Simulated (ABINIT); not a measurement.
# RbBr: electron–phonon self-energy of the band edges in ABINIT

Wanted: Fan–Migdal and Debye–Waller terms at the band edges of RbBr, and their convergence with the wavevector mesh.

Calculated with ABINIT 10.8.3; DFT LDA, scalar-relativistic, plane waves, PseudoDojo norm-conserving pseudopotentials.

The database entry behind the starting cell differs from later determinations by our own check (about 0.5 % short), so it need not match the best structure at ambient conditions.

## 1. Set-up

It takes space group Fm-3m (No. 225, cubic). Conventional cell: a = 6.854 Å, b = 6.854 Å, c = 6.854 Å, α = 90.00°, β = 90.00°, γ = 90.00°. Nearest to Rb lie 6 Br at 3.43 Å. Nearest to Br lie 6 Rb at 3.43 Å. Farther neighbours and most contacts between anions are not listed.

As a file:

```cif
data_structure
_symmetry_space_group_name_H-M 'P 1'
_symmetry_Int_Tables_number 1
_cell_length_a 4.8465
_cell_length_b 4.8465
_cell_length_c 4.8465
_cell_angle_alpha 60.000
_cell_angle_beta 60.000
_cell_angle_gamma 60.000
_cell_volume 80.50
loop_
_atom_site_label
_atom_site_type_symbol
_atom_site_fract_x
_atom_site_fract_y
_atom_site_fract_z
_atom_site_occupancy
Rb1 Rb 0.00000 0.00000 0.00000 1
Br2 Br 0.50000 0.50000 0.50000 1
```

## 2. Relaxation

Gaps and masses hang on the geometry, which is therefore relaxed at this level first.

File relax.abi:

```
# relaxation
ionmov 2
optcell 2
ecutsm 0.5
dilatmx 1.08
ntime 40
tolmxf 2.0d-06
tolvrs 1.0d-14
prtwf 0
prtden 0
chksymtnons 0

# basis, mesh and filling
ecut 22.0
ngkpt 4 4 4
nshiftk 1
shiftk 0.0 0.0 0.0
istwfk *1
occopt 1
nband 8
nstep 100
diemac 9.0
prtebands 0
prtgsr 0

# cell and atoms
acell 9.15857633 9.15857633 9.15857633
rprim 
    -0.7071067812 0.0 0.7071067812
    0.0 0.7071067812 0.7071067812
    -0.7071067812 0.7071067812 0.0
ntypat 2
znucl 37 35
natom 2
typat 1 2
xred 
    0.0 0.0 0.0
    0.5 0.5 0.5
pp_dirpath "./pseudo"
pseudos "Rb.upf, Br.upf"
```

On the command line:

```sh
$ OMP_NUM_THREADS=1 mpirun -n 4 abinit relax.abi > relax.log
```

Numbers of over 12 decimals in the logs are rounded to 6 here.

The program printed:

```text
- input  file    -> relax.abi
- output file    -> relax.abo
- root for input  files -> relaxi
- root for output files -> relaxo

 Symmetries : space group Fm -3 m (#225); Bravais cF (face-center cubic)
================================================================================
 Values of the parameters that define the memory need of the present run
     intxc =       0    ionmov =       2      iscf =       7    lmnmax =       6
[...]
0.04688    0.09375
           xangst      0.0000000000E+00  0.0000000000E+00  0.0000000000E+00
[...]
xcart      0.0000000000E+00  0.0000000000E+00  0.0000000000E+00
                      -6.3002042803E+00  6.3002042803E+00  6.3002042803E+00
             xred      0.0000000000E+00  0.0000000000E+00  0.0000000000E+00
                       5.0000000000E-01  5.0000000000E-01  5.0000000000E-01
            znucl       37.00000   35.00000

================================================================================
[key lines of the parts left out:]
pressure_GPa:   2.5885E-06
Total energy (etotal) [Ha]= -4.30202045194944E+01
```

Run time: 19 s. Hardware: 4 MPI ranks of Arm Neoverse V1, shared host; peak memory 0.09 GiB.

Step by step:

```csv
step,energy less that of the first step (eV),largest force (eV/Å),volume (Å³)
1,0.0000,0.0000,80.50
2,-0.0023,0.0000,80.19
3,-0.0260,0.0000,73.26
4,-0.0266,0.0000,74.25
5,-0.0266,0.0000,74.12
6,-0.0266,0.0000,74.11
```

```csv
"conventional cell, symmetrised",before,after,change
a (Å),6.854,6.668,-2.7 %
b (Å),6.854,6.668,-2.7 %
c (Å),6.854,6.668,-2.7 %
volume (Å³/atom),40.25,37.06,-7.9 %
```

Final coordinates:

```cif
data_structure
_symmetry_space_group_name_H-M 'P 1'
_symmetry_Int_Tables_number 1
_cell_length_a 4.7149
_cell_length_b 4.7149
_cell_length_c 4.7149
_cell_angle_alpha 60.000
_cell_angle_beta 60.000
_cell_angle_gamma 60.000
_cell_volume 74.11
loop_
_atom_site_label
_atom_site_type_symbol
_atom_site_fract_x
_atom_site_fract_y
_atom_site_fract_z
_atom_site_occupancy
Rb1 Rb 0.00000 0.00000 0.00000 1
Br2 Br 0.50000 0.50000 0.50000 1
```

This step gave:

- free energy: -1170.6394 eV
- volume per atom: 37.06 Å³
- pressure: 2.59e-6 GPa

The cell shrank by 7.9 % in volume.

## 3. Ground state

The ground state, with its potential written out for the Sternheimer part of the self-energy.

File gs.abi:

```
# ground state
tolvrs 1.0d-16
prtden 1
prtwf 1

# basis, mesh and filling
ecut 22.0
ngkpt 4 4 4
nshiftk 1
shiftk 0.0 0.0 0.0
istwfk *1
occopt 1
nband 8
nstep 100
diemac 9.0
prtebands 0
prtgsr 0

# cell and atoms
acell 8.909834339 8.909834339 8.909834339
rprim 
    -0.7071067812 0.0 0.7071067812
    0.0 0.7071067812 0.7071067812
    -0.7071067812 0.7071067812 0.0
ntypat 2
znucl 37 35
natom 2
typat 1 2
xred 
    0.0 0.0 0.0
    0.5 0.5 0.5
pp_dirpath "./pseudo"
pseudos "Rb.upf, Br.upf"

prtpot 1
```

On the command line:

```sh
$ OMP_NUM_THREADS=1 mpirun -n 4 abinit gs.abi > gs.log
```

The program printed:

```text
- input  file    -> gs.abi
- output file    -> gs.abo
- root for input  files -> gsi
- root for output files -> gso

 Symmetries : space group Fm -3 m (#225); Bravais cF (face-center cubic)
================================================================================
 Values of the parameters that define the memory need of the present run
     intxc =       0    ionmov =       0      iscf =       7    lmnmax =       6
     lnmax =       6     mgfft =      40  mpssoang =       3    mqgrid =    3001
[...]
wtk        0.01563    0.12500    0.06250    0.09375    0.37500    0.18750
                         0.04688    0.09375
           xangst      0.0000000000E+00  0.0000000000E+00  0.0000000000E+00
[...]
xcart      0.0000000000E+00  0.0000000000E+00  0.0000000000E+00
                      -6.3002042805E+00  6.3002042805E+00  6.3002042805E+00
             xred      0.0000000000E+00  0.0000000000E+00  0.0000000000E+00
                       5.0000000000E-01  5.0000000000E-01  5.0000000000E-01
            znucl       37.00000   35.00000

================================================================================
[key lines of the parts left out:]
pressure_GPa:  -4.0870E-02
```

The job ended after 4.4 s (4 MPI ranks; peak memory 0.08 GiB).

This step gave:

| Quantity | Value |
| --- | --- |
| free energy | -1170.6397 eV |
| pressure | -0.04087 GPa |

The run ends at a pressure of -0.04 GPa.

## 4. Linear response on the coarse mesh

Phonons and first-order potentials on the 4×4×4 mesh, with the field response for the long-range dipole terms.

File dfpt.abi:

```
ndtset 9

# common to the responses
getwfk_filepath "gso_WFK"
nqpt 1
kptopt 3
rfphon 1
rfatpol 1 2
rfdir 1 1 1
tolvrs 1.0d-08
prtpot 1
prtwf 0
prepgkk 0

# d/dk
qpt1 0.0 0.0 0.0
kptopt1 2
rfphon1 0
rfelfd1 2
iscf1 -3
tolvrs1 0.0
tolwfr1 1.0d-18
prtwf1 1
prtpot1 0

# zone centre: displacements and field
qpt2 0.0 0.0 0.0
kptopt2 2
rfelfd2 3
getddk2 1

# the other wavevectors
qpt3 0.25 0.0 0.0
qpt4 0.5 0.0 0.0
qpt5 0.25 0.25 0.0
qpt6 0.5 0.25 0.0
qpt7 -0.25 0.25 0.0
qpt8 0.5 0.5 0.0
qpt9 -0.25 0.5 0.25
getwfq_filepath3 "gso_WFK"
getwfq_filepath4 "gso_WFK"
getwfq_filepath5 "gso_WFK"
getwfq_filepath6 "gso_WFK"
getwfq_filepath7 "gso_WFK"
getwfq_filepath8 "gso_WFK"
getwfq_filepath9 "gso_WFK"

# basis, mesh and filling
ecut 22.0
ngkpt 4 4 4
nshiftk 1
shiftk 0.0 0.0 0.0
istwfk *1
occopt 1
nband 8
nstep 100
diemac 9.0
prtebands 0
prtgsr 0

# cell and atoms
acell 8.909834339 8.909834339 8.909834339
rprim 
    -0.7071067812 0.0 0.7071067812
    0.0 0.7071067812 0.7071067812
    -0.7071067812 0.7071067812 0.0
ntypat 2
znucl 37 35
natom 2
typat 1 2
xred 
    0.0 0.0 0.0
    0.5 0.5 0.5
pp_dirpath "./pseudo"
pseudos "Rb.upf, Br.upf"
```

On the command line:

```sh
$ OMP_NUM_THREADS=1 mpirun -n 4 abinit dfpt.abi > dfpt.log
```

The program printed:

```text
- input  file    -> dfpt.abi
- output file    -> dfpt.abo
- root for input  files -> dfpti
- root for output files -> dfpto

 DATASET    1 : space group Fm -3 m (#225); Bravais cF (face-center cubic)
================================================================================
 Values of the parameters that define the memory need for DATASET  1 (RF).
     intxc =       0      iscf =      -3    lmnmax =       6     lnmax =       6
     mgfft =      40  mpssoang =       3    mqgrid =    3001     natom =       2
[...]
[...]
                       outvars : Printing only first  50 k-points.
           xangst      0.0000000000E+00  0.0000000000E+00  0.0000000000E+00
[...]
xcart      0.0000000000E+00  0.0000000000E+00  0.0000000000E+00
                      -6.3002042805E+00  6.3002042805E+00  6.3002042805E+00
             xred      0.0000000000E+00  0.0000000000E+00  0.0000000000E+00
                       5.0000000000E-01  5.0000000000E-01  5.0000000000E-01
            znucl       37.00000   35.00000

================================================================================
```

Run time: 5.9 min. Hardware: 4 MPI ranks; peak memory 0.11 GiB.

ε∞:

```
2.76 0.00 0.00
0.00 2.76 0.00
0.00 0.00 2.76
```

The ε∞ is isotropic, 2.76.

## 5. Bands for the sum, n bands 22

The sum over wavevectors needs wavefunctions at k + q, with a few empty bands.

File nscf4_18.abi:

```
# bands on the mesh of the sum
iscf -2
getden_filepath "gso_DEN"
tolwfr 1.0d-16
nbdbuf 4
prtwf 1

# basis, mesh and filling
ecut 22.0
ngkpt 4 4 4
nshiftk 1
shiftk 0.0 0.0 0.0
istwfk *1
occopt 1
nband 22
nstep 100
diemac 9.0
prtebands 0
prtgsr 0

# cell and atoms
acell 8.909834339 8.909834339 8.909834339
rprim 
    -0.7071067812 0.0 0.7071067812
    0.0 0.7071067812 0.7071067812
    -0.7071067812 0.7071067812 0.0
ntypat 2
znucl 37 35
natom 2
typat 1 2
xred 
    0.0 0.0 0.0
    0.5 0.5 0.5
pp_dirpath "./pseudo"
pseudos "Rb.upf, Br.upf"
```

On the command line:

```sh
$ OMP_NUM_THREADS=1 mpirun -n 4 abinit nscf4_18.abi > nscf4_18.log
```

The program printed:

```text
- input  file    -> nscf4_18.abi
- output file    -> nscf4_18.abo
- root for input  files -> nscf4_18i
- root for output files -> nscf4_18o

 Symmetries : space group Fm -3 m (#225); Bravais cF (face-center cubic)
================================================================================
 Values of the parameters that define the memory need of the present run
     intxc =       0    ionmov =       0      iscf =      -2    lmnmax =       6
     lnmax =       6     mgfft =      40  mpssoang =       3    mqgrid =    3001
[...]
typat      1  2
              wtk        0.01563    0.12500    0.06250    0.09375    0.37500    0.18750
                         0.04688    0.09375
           xangst      0.0000000000E+00  0.0000000000E+00  0.0000000000E+00
[...]
xcart      0.0000000000E+00  0.0000000000E+00  0.0000000000E+00
                      -6.3002042805E+00  6.3002042805E+00  6.3002042805E+00
             xred      0.0000000000E+00  0.0000000000E+00  0.0000000000E+00
                       5.0000000000E-01  5.0000000000E-01  5.0000000000E-01
            znucl       37.00000   35.00000

================================================================================
```

It took 5.7 s on 4 MPI ranks; peak memory 0.07 GiB; 22 s of CPU time.

Numbers from this step:

* gap on the mesh of this run: 4.157 eV

## 6. Self-energy, k-mesh 4×4×4, fine mesh 4×4×4

The Fan–Migdal and Debye–Waller terms at the band edges. High empty bands enter by the Sternheimer equation, and the divergence of polar coupling at the zone centre is integrated analytically.

File eph_q4.abi:

```
# electron-phonon self-energy
optdriver 7
eph_task 4
getddb_filepath "merged_DDB"
getdvdb_filepath "merged_DVDB"
getwfk_filepath "nscf4_18o_WFK"
getpot_filepath "gso_POT"
ddb_ngqpt 4 4 4
eph_ngqpt_fine 4 4 4
eph_stern 1
eph_intmeth 1
zcut 0.01 eV
tmesh 0.0 100.0 9
gw_qprange 0
symsigma 1
eph_frohl_ntheta 12
nfreqsp 241
freqspmax 2.4 eV
prtphdos 0
mixprec 1
boxcutmin 1.1
tolwfr 1.0d-14

# basis, mesh and filling
ecut 22.0
ngkpt 4 4 4
nshiftk 1
shiftk 0.0 0.0 0.0
istwfk *1
occopt 1
nband 18
nstep 100
diemac 9.0
prtebands 0
prtgsr 0

# cell and atoms
acell 8.909834339 8.909834339 8.909834339
rprim 
    -0.7071067812 0.0 0.7071067812
    0.0 0.7071067812 0.7071067812
    -0.7071067812 0.7071067812 0.0
ntypat 2
znucl 37 35
natom 2
typat 1 2
xred 
    0.0 0.0 0.0
    0.5 0.5 0.5
pp_dirpath "./pseudo"
pseudos "Rb.upf, Br.upf"
```

File mrgddb.in:

```
merged_DDB
merged
8
dfpto_DS2_DDB
dfpto_DS3_DDB
dfpto_DS4_DDB
dfpto_DS5_DDB
dfpto_DS6_DDB
dfpto_DS7_DDB
dfpto_DS8_DDB
dfpto_DS9_DDB
```

File mrgdv.in:

```
merged_DVDB
merged
28
dfpto_DS2_POT1
dfpto_DS2_POT4
dfpto_DS3_POT1
dfpto_DS3_POT2
dfpto_DS3_POT4
dfpto_DS3_POT5
dfpto_DS4_POT1
dfpto_DS4_POT2
dfpto_DS4_POT4
dfpto_DS4_POT5
dfpto_DS5_POT1
dfpto_DS5_POT4
dfpto_DS6_POT1
dfpto_DS6_POT2
dfpto_DS6_POT3
dfpto_DS6_POT4
dfpto_DS6_POT5
dfpto_DS6_POT6
dfpto_DS7_POT1
dfpto_DS7_POT3
dfpto_DS7_POT4
dfpto_DS7_POT6
dfpto_DS8_POT1
dfpto_DS8_POT4
dfpto_DS9_POT1
dfpto_DS9_POT2
dfpto_DS9_POT4
dfpto_DS9_POT5
```

On the command line:

```sh
$ OMP_NUM_THREADS=1 mpirun -n 4 abinit eph_q4.abi > eph_q4.log
```

The program printed:

```text
- input  file    -> eph_q4.abi
- output file    -> eph_q4.abo
- root for input  files -> eph_q4i
- root for output files -> eph_q4o

 Symmetries : space group Fm -3 m (#225); Bravais cF (face-center cubic)
================================================================================
 Values of the parameters that define the memory need of the present run
     intxc =       0    ionmov =       0      iscf =       7    lmnmax =       6
     lnmax =       6     mgfft =      24  mpssoang =       3    mqgrid =    3001
[...]
tolwfr      1.00000000E-14
            tmesh      0.00000000E+00  1.00000000E+02  9.00000000E+00
            typat      1  2
           xangst      0.0000000000E+00  0.0000000000E+00  0.0000000000E+00
[...]
xcart      0.0000000000E+00  0.0000000000E+00  0.0000000000E+00
                      -6.3002042805E+00  6.3002042805E+00  6.3002042805E+00
             xred      0.0000000000E+00  0.0000000000E+00  0.0000000000E+00
                       5.0000000000E-01  5.0000000000E-01  5.0000000000E-01
             zcut      3.67493222E-04 Hartree
            znucl       37.00000   35.00000

================================================================================
```

It took 3.6 s on 4 MPI ranks; peak memory 0.08 GiB.

Bands 1 to 8 are filled; E_QP and Z are left blank where the level sits near a pole and the linearised equation fails. Self energy, by row:

```csv
T (K),k1,k2,k3,band,E_KS (eV),E_QP (eV),E_QP - E_KS (eV),Re Sigma(E_KS) (eV),Im Sigma(E_KS) (eV),Z,Fan-Migdal (eV),Debye-Waller (eV)
0,0,0,0,6,-0.86,-0.687,0.173,0.195,-0.001,0.887,-0.176,0.371
0,0,0,0,7,-0.86,-0.687,0.173,0.195,-0.001,0.887,-0.176,0.371
0,0,0,0,8,-0.86,-0.687,0.173,0.195,-0.001,0.887,-0.176,0.371
0,0,0,0,9,3.297,3.119,-0.177,-0.179,0,0.993,-0.408,0.229
300,0,0,0,6,-0.86,-0.678,0.182,0.301,-0.007,0.606,-2.664,2.965
300,0,0,0,7,-0.86,-0.678,0.182,0.301,-0.007,0.606,-2.664,2.965
300,0,0,0,8,-0.86,-0.678,0.182,0.301,-0.007,0.606,-2.664,2.965
300,0,0,0,9,3.297,3.084,-0.213,-0.224,-0.001,0.95,-2.06,1.835
600,0,0,0,6,-0.86,-,-,0.432,-0.013,-,-5.469,5.901
600,0,0,0,7,-0.86,-,-,0.432,-0.013,-,-5.469,5.901
600,0,0,0,8,-0.86,-,-,0.432,-0.013,-,-5.469,5.901
600,0,0,0,9,3.297,3.044,-0.253,-0.279,-0.001,0.905,-3.932,3.653
```

Non-adiabatic Allen-Heine-Cardona theory, fixed cell. Shift of the fundamental gap, on the mass shell against temperature:

```csv
temperature (K),"shift of the fundamental gap, on the mass shell (meV)"
0,-374
100,-407
200,-464
300,-525
400,-588
500,-649
600,-711
700,-773
800,-835
```

## 7. The electron–phonon self-energy, k-mesh 8×8×8, fine mesh 8×8×8

A denser mesh for the sum, with the potentials interpolated from the coarse one.

eph_q8.abi, as its differences from eph_q4.abi of step 6:

```diff
@@ -5,6 +5,6 @@
 getdvdb_filepath "merged_DVDB"
-getwfk_filepath "nscf4_18o_WFK"
+getwfk_filepath "nscf8_18o_WFK"
 getpot_filepath "gso_POT"
 ddb_ngqpt 4 4 4
-eph_ngqpt_fine 4 4 4
+eph_ngqpt_fine 8 8 8
 eph_stern 1
@@ -25,3 +25,3 @@
 ecut 22.0
-ngkpt 4 4 4
+ngkpt 8 8 8
 nshiftk 1
```

On the command line:

```sh
$ OMP_NUM_THREADS=1 mpirun -n 4 abinit eph_q8.abi > eph_q8.log
```

The program printed:

```text
- input  file    -> eph_q8.abi
- output file    -> eph_q8.abo
- root for input  files -> eph_q8i
- root for output files -> eph_q8o

 Symmetries : space group Fm -3 m (#225); Bravais cF (face-center cubic)
================================================================================
 Values of the parameters that define the memory need of the present run
     intxc =       0    ionmov =       0      iscf =       7    lmnmax =       6
     lnmax =       6     mgfft =      24  mpssoang =       3    mqgrid =    3001
[...]
tolwfr      1.00000000E-14
            tmesh      0.00000000E+00  1.00000000E+02  9.00000000E+00
            typat      1  2
           xangst      0.0000000000E+00  0.0000000000E+00  0.0000000000E+00
[...]
xcart      0.0000000000E+00  0.0000000000E+00  0.0000000000E+00
                      -6.3002042805E+00  6.3002042805E+00  6.3002042805E+00
             xred      0.0000000000E+00  0.0000000000E+00  0.0000000000E+00
                       5.0000000000E-01  5.0000000000E-01  5.0000000000E-01
             zcut      3.67493222E-04 Hartree
            znucl       37.00000   35.00000

================================================================================
```

Run time: 7.2 s. Hardware: 4 MPI ranks; peak memory 0.1 GiB.

Bands 1 to 8 are filled; E_QP and Z are left blank where the level sits near a pole and the linearised equation fails. Self energy, by row:

```csv
T (K),k1,k2,k3,band,E_KS (eV),E_QP (eV),E_QP - E_KS (eV),Re Sigma(E_KS) (eV),Im Sigma(E_KS) (eV),Z,Fan-Migdal (eV),Debye-Waller (eV)
0,0,0,0,6,-0.86,-0.766,0.094,0.13,-0.004,0.724,-0.25,0.38
0,0,0,0,7,-0.86,-0.766,0.094,0.13,-0.004,0.724,-0.25,0.38
0,0,0,0,8,-0.86,-0.766,0.094,0.13,-0.004,0.724,-0.25,0.38
0,0,0,0,9,3.297,3.2,-0.097,-0.098,0,0.985,-0.333,0.234
300,0,0,0,6,-0.86,-,-,0.297,-0.025,-,-2.887,3.184
300,0,0,0,7,-0.86,-,-,0.297,-0.025,-,-2.887,3.184
300,0,0,0,8,-0.86,-,-,0.297,-0.025,-,-2.887,3.184
300,0,0,0,9,3.297,3.155,-0.142,-0.155,-0.001,0.92,-2.13,1.976
600,0,0,0,6,-0.86,-,-,0.512,-0.052,-,-5.827,6.339
600,0,0,0,7,-0.86,-,-,0.512,-0.052,-,-5.827,6.339
600,0,0,0,8,-0.86,-,-,0.512,-0.052,-,-5.827,6.339
600,0,0,0,9,3.297,3.106,-0.19,-0.223,-0.002,0.853,-4.156,3.933
```

Non-adiabatic Allen-Heine-Cardona theory, fixed cell. Shift of the fundamental gap, on the mass shell against temperature:

```csv
temperature (K),"shift of the fundamental gap, on the mass shell (meV)"
0,-228
100,-272
200,-359
300,-452
400,-545
500,-640
600,-735
700,-830
800,-925
```

On the mass shell the zero-point shift moves by +146 meV from the mesh before.

## 8. Self-energy, k-mesh 16×16×16, fine mesh 16×16×16

A denser mesh for the sum, with the potentials interpolated from the coarse one.

eph_q16.abi, as its differences from eph_q8.abi of step 7:

```diff
@@ -5,6 +5,6 @@
 getdvdb_filepath "merged_DVDB"
-getwfk_filepath "nscf8_18o_WFK"
+getwfk_filepath "nscf16_18o_WFK"
 getpot_filepath "gso_POT"
 ddb_ngqpt 4 4 4
-eph_ngqpt_fine 8 8 8
+eph_ngqpt_fine 16 16 16
 eph_stern 1
@@ -25,3 +25,3 @@
 ecut 22.0
-ngkpt 8 8 8
+ngkpt 16 16 16
 nshiftk 1
```

On the command line:

```sh
$ OMP_NUM_THREADS=1 mpirun -n 4 abinit eph_q16.abi > eph_q16.log
```

The program printed:

```text
- input  file    -> eph_q16.abi
- output file    -> eph_q16.abo
- root for input  files -> eph_q16i
- root for output files -> eph_q16o

 Symmetries : space group Fm -3 m (#225); Bravais cF (face-center cubic)
================================================================================
 Values of the parameters that define the memory need of the present run
     intxc =       0    ionmov =       0      iscf =       7    lmnmax =       6
     lnmax =       6     mgfft =      24  mpssoang =       3    mqgrid =    3001
[...]
tolwfr      1.00000000E-14
            tmesh      0.00000000E+00  1.00000000E+02  9.00000000E+00
            typat      1  2
           xangst      0.0000000000E+00  0.0000000000E+00  0.0000000000E+00
[...]
xcart      0.0000000000E+00  0.0000000000E+00  0.0000000000E+00
                      -6.3002042805E+00  6.3002042805E+00  6.3002042805E+00
             xred      0.0000000000E+00  0.0000000000E+00  0.0000000000E+00
                       5.0000000000E-01  5.0000000000E-01  5.0000000000E-01
             zcut      3.67493222E-04 Hartree
            znucl       37.00000   35.00000

================================================================================
```

Run time: 21 s. Hardware: 4 MPI ranks; peak memory 0.14 GiB; 85 s of CPU time.

Bands 1 to 8 are filled; E_QP and Z are left blank where the level sits near a pole and the linearised equation fails. Self energy, by row:

```csv
T (K),k1,k2,k3,band,E_KS (eV),E_QP (eV),E_QP - E_KS (eV),Re Sigma(E_KS) (eV),Im Sigma(E_KS) (eV),Z,Fan-Migdal (eV),Debye-Waller (eV)
0,0,0,0,6,-0.86,-0.803,0.057,0.108,-0.01,0.529,-0.274,0.383
0,0,0,0,7,-0.86,-0.803,0.057,0.108,-0.01,0.529,-0.274,0.383
0,0,0,0,8,-0.86,-0.803,0.057,0.108,-0.01,0.529,-0.274,0.383
0,0,0,0,9,3.297,3.238,-0.059,-0.062,-0.001,0.941,-0.299,0.236
300,0,0,0,6,-0.86,-,-,0.305,-0.109,-,-3.024,3.329
300,0,0,0,7,-0.86,-,-,0.305,-0.109,-,-3.024,3.329
300,0,0,0,8,-0.86,-,-,0.305,-0.109,-,-3.024,3.329
300,0,0,0,9,3.297,3.191,-0.106,-0.136,-0.003,0.78,-2.204,2.068
600,0,0,0,6,-0.86,-,-,0.56,-0.242,-,-6.069,6.629
600,0,0,0,7,-0.86,-,-,0.56,-0.242,-,-6.069,6.629
600,0,0,0,8,-0.86,-,-,0.56,-0.242,-,-6.069,6.629
600,0,0,0,9,3.297,3.151,-0.146,-0.228,-0.006,0.637,-4.345,4.117
```

Non-adiabatic Allen-Heine-Cardona theory, fixed cell. The shift of the fundamental gap, on the mass shell by temperature:

```csv
temperature (K),"shift of the fundamental gap, on the mass shell (meV)"
0,-170
100,-222
200,-328
300,-441
400,-557
500,-672
600,-788
700,-904
800,-1021
```

On the mass shell the zero-point shift moves by +58 meV from the mesh before.

[end of part 1 of 2]

[Launcher and loader lines and one remark on files are left out of these logs.]

[Logs are printed without paths, hosts, clocks, repeated set-up lines and the standing remarks that a program may print on its own settings, such as how far it seeks lower states.]

[Hosts, paths, dates, database ids (printed as entryN), source tags and the programs' standing remarks are cut or masked in the printed files.]
